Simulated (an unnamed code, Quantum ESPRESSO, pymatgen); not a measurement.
# Which functional reproduces the cell of KRu4O8?, part 2 of 2

A determination of KRu4O8 (doi:10.1016/0022-5088(85)90063-3, 1985; from the Crystallography Open Database) has the symmetry I4/m by its coordinates and, in the standard setting, a = 9.8660 Å, c = 3.1310 Å; the temperature isn't stated. Of 1 other database entry left by a screen for date, conditions and known doubts (one for each paper, copies merged, outliers from papers on other subjects dropped), 1 agrees within 0.3 % on the edges; its volume differs by +0.3 %. The calculations give a static lattice, without the thermal and zero-point expansion that the measured cell holds, so a cell somewhat smaller than measured can be the better one. How near does each level of theory come, and at what cost?

Plane-wave DFT relaxations.

So far, conv a (Å): step 2 (PBEsol, the base run) 9.77; step 3 (LDA) 9.62.

## (4) PBEsol-D4

Level of this step: DFT, PBEsol-D4, plane waves, PAW files of the set soft_1, scalar-relativistic, no spin, cell and ions relaxed at zero pressure, no thermal or zero-point expansion; PAW set soft_1 (unnamed code).

Semilocal functionals miss long-range dispersion, so an attractive term is added, which should shrink the cell. D4 scales its coefficients with the atomic charges, which D3 doesn't.

input.yaml

```yaml
crystal:
  lattice:
    - [-4.933, 4.933, 1.5655]
    - [4.933, -4.933, 1.5655]
    - [4.933, 4.933, -1.5655]
  atoms:
    - { symbol: K, position: [0.5, 0.5, 0.0] }
    - { symbol: Ru, position: [0.16757, 0.35023, 0.5178] }
    - { symbol: Ru, position: [0.35023, 0.83243, 0.18266] }
    - { symbol: Ru, position: [0.83243, 0.64977, 0.4822] }
    - { symbol: Ru, position: [0.64977, 0.16757, 0.81734] }
    - { symbol: O, position: [0.19834, 0.14907, 0.34741] }
    - { symbol: O, position: [0.14907, 0.80166, 0.95073] }
    - { symbol: O, position: [0.80166, 0.85093, 0.65259] }
    - { symbol: O, position: [0.85093, 0.19834, 0.04927] }
    - { symbol: O, position: [0.15802, 0.54518, 0.7032] }
    - { symbol: O, position: [0.54518, 0.84198, 0.38716] }
    - { symbol: O, position: [0.84198, 0.45482, 0.2968] }
    - { symbol: O, position: [0.45482, 0.15802, 0.61284] }
kpoints:
  mp_grid: { grid: [9, 9, 9] }
scf:
  occupations: { method: fermi_dirac, width: 0.05 }
hamiltonian:
  xc: pbesol
  pseudopotentials: { kind: paw, paw: { folder: soft_1 }, xc_functional: pbe }
  dispersion: d4
relax:
  f_tol: 0.01
  max_steps: 60
  cell: { stress_tol: 0.02 }
output:
  forces: true
  stress: true
```

The run is started by

```bash
> dft run input.yaml --threads 4 --pin off --max-ram 8192MiB --backend cpu --events-out ev --progress --plain --runs-dir out
```

Numbers of over 12 decimals in the logs are rounded to 6 here.

What it wrote:

```text
[...]
Crystal: 13 atoms, lattice volume = 152.383 Å³
Basis set: ecut = 420 eV, 2953 PW (Γ), FFT grids on a1+a2, a2, a3, exchange–correlation on 48×96×96 points (8 copies of the dense FFT grid, shifted against one another)
Bands: 74, of which v1, the nominal top of the filled ones, is band 61 counted from 1 (60 counted from 0)
Symmetry: 8 space group operations
[...]
- { symbol: O, position: [0.196796, 0.144721, 0.341517] }
    - { symbol: O, position: [0.144721, 0.803204, 0.947925] }
    - { symbol: O, position: [0.803204, 0.855279, 0.658483] }
    - { symbol: O, position: [0.855279, 0.196796, 0.052075] }
    - { symbol: O, position: [0.157856, 0.547778, 0.705634] }
    - { symbol: O, position: [0.547778, 0.842144, 0.389922] }
    - { symbol: O, position: [0.842144, 0.452222, 0.294366] }
    - { symbol: O, position: [0.452222, 0.157856, 0.610078] }
[key lines of the parts left out:]
SCF converged after 5 iterations
Free energy (F): -29265.059035 eV
Fermi energy:    12.398833 eV
P = ⅓ Tr σ = -0.0005 GPa (-0.005 kbar)
```

Run time: 2.9 min. Hardware: 4 threads of Arm Neoverse V1, shared host; peak memory 1.1 GiB; 11 min of CPU time.

Conventional cell: a = 9.6798 Å (-1.89 %), c = 3.1313 Å (+0.01 %); volume 11.285 Å³ an atom.

PBEsol-D4: volume error -3.7 %, against -1.8 % for PBEsol; the edges move by 0.89 % at most.

## (5) PBEsol-D3(BJ)

Semilocal functionals miss long-range dispersion, so an attractive term is added, which should shrink the cell.

input.yaml: that of step 4 with these lines changed.

```diff
@@ -26,3 +26,3 @@
   pseudopotentials: { kind: paw, paw: { folder: soft_1 }, xc_functional: pbe }
-  dispersion: d4
+  dispersion: d3bj
 relax:
```

What it wrote:

```text
[...]
Crystal: 13 atoms, lattice volume = 152.383 Å³
Basis set: ecut = 420 eV, 2953 PW (Γ), FFT grids on a1+a2, a2, a3, exchange–correlation on 48×96×96 points (8 copies of the dense FFT grid, shifted against one another)
Bands: 74, of which v1, the nominal top of the filled ones, is band 61 counted from 1 (60 counted from 0)
Symmetry: 8 space group operations
[...]
- { symbol: O, position: [0.184220, 0.130928, 0.315148] }
    - { symbol: O, position: [0.130928, 0.815780, 0.946708] }
    - { symbol: O, position: [0.815780, 0.869072, 0.684852] }
    - { symbol: O, position: [0.869072, 0.184220, 0.053292] }
    - { symbol: O, position: [0.162816, 0.548231, 0.711047] }
    - { symbol: O, position: [0.548231, 0.837184, 0.385415] }
    - { symbol: O, position: [0.837184, 0.451769, 0.288953] }
    - { symbol: O, position: [0.451769, 0.162816, 0.614585] }
[key lines of the parts left out:]
SCF converged after 8 iterations
Free energy (F): -29266.111189 eV
Fermi energy:    13.552503 eV
P = ⅓ Tr σ = -0.0116 GPa (-0.116 kbar)
```

Run time: 4.4 min. Hardware: 4 threads; peak memory 1.2 GiB.

Conventional cell: a = 9.4372 Å (-4.35 %), c = 3.0870 Å (-1.41 %); volume 10.574 Å³ an atom.

PBEsol-D3(BJ): volume error -9.8 %, against -1.8 % for PBEsol; the edges move by 3.37 % at most.

## (6) All runs together

```
          run  Δa (%)  Δc (%)     c/a  ΔV (%)  largest atom shift from the start (Å)  wall time
       PBEsol   -1.01   +0.22  0.3213    -1.8                                  0.025    1.9 min
          LDA   -2.51   -0.43  0.3241    -5.4                                  0.040    2.2 min
    PBEsol-D4   -1.89   +0.01  0.3235    -3.7                                  0.045    2.9 min
PBEsol-D3(BJ)   -4.35   -1.41  0.3271    -9.8                                  0.217    4.4 min
```

The measured c/a is 0.3174. Shifts are changes of fractional coordinates times the final cell. The unnamed code times are on 4 threads of Arm Neoverse V1, shared host.

## (7) What came out

```yaml
measured_volume: 11.722 Å³ an atom
range_over_the_levels_shown_base_settings: -9.8 to -1.8 %
a_pbesol: 9.7668 Å (measured 9.8660 Å)
c_pbesol: 3.1378 Å (measured 3.1310 Å)
```

**Reading.** Among the levels shown here at base settings, nearest the measured volume is PBEsol (-1.8 %) and furthest PBEsol-D3(BJ) (-9.8 %). Thermal and zero-point motion add to the measured volume, from a few tenths of a percent in stiff or open networks to a few percent in soft salts, soft metals and crystals of the lightest elements, and a static lattice lacks it, so the fair target lies somewhat below the measured value, by an amount that wasn't calculated. The other entries differ from the reference by up to 0.3 % in volume. The order among levels that lie close together is therefore not settled, and convergence was looked at for the base level at most. PBEsol adds 3.6 points of volume to LDA, and both lie below the measurement. Dispersion changes the volume by -1.9 points in PBEsol-D4 and -8.0 points in PBEsol-D3(BJ). The error isn't isotropic: the best volume hides -1.0 % on a and +0.2 % on c. The runs carry no spin, though the d shell may be open here. No denser mesh or higher cutoff was run at the base level, so convergence in that isn't shown. All levels shown miss the measured volume to the same side. That can come from the entry (sample, temperature, coordinates) or from the electronic state as well as from the functionals, and the runs don't tell which. The base run ends metallic, which semilocal functionals often give for oxides and halides that have a gap; the true state of KRu4O8 wasn't checked here. Among the unnamed-code levels shown, wall times run from 1.9 min (PBEsol) to 4.4 min (PBEsol-D3(BJ)); they depend on the number of relaxation steps and on a shared host as well as on the functional. The series held 3 more runs that this account leaves out, of which 2 didn't finish. A further level at base settings is among them, so «nearest», «furthest» and the ranges hold for the levels shown alone.

[Logs are printed without paths, hosts, clocks, repeated set-up lines and the standing remarks that a program may print on its own settings, such as how far it seeks lower states.]

[Hosts, paths, dates, database ids (printed as entryN), source tags and the programs' standing remarks are cut or masked in the printed files.]

[Quantum ESPRESSO's closing line is left out.]

[This study's Quantum ESPRESSO runs used version 7.5.]
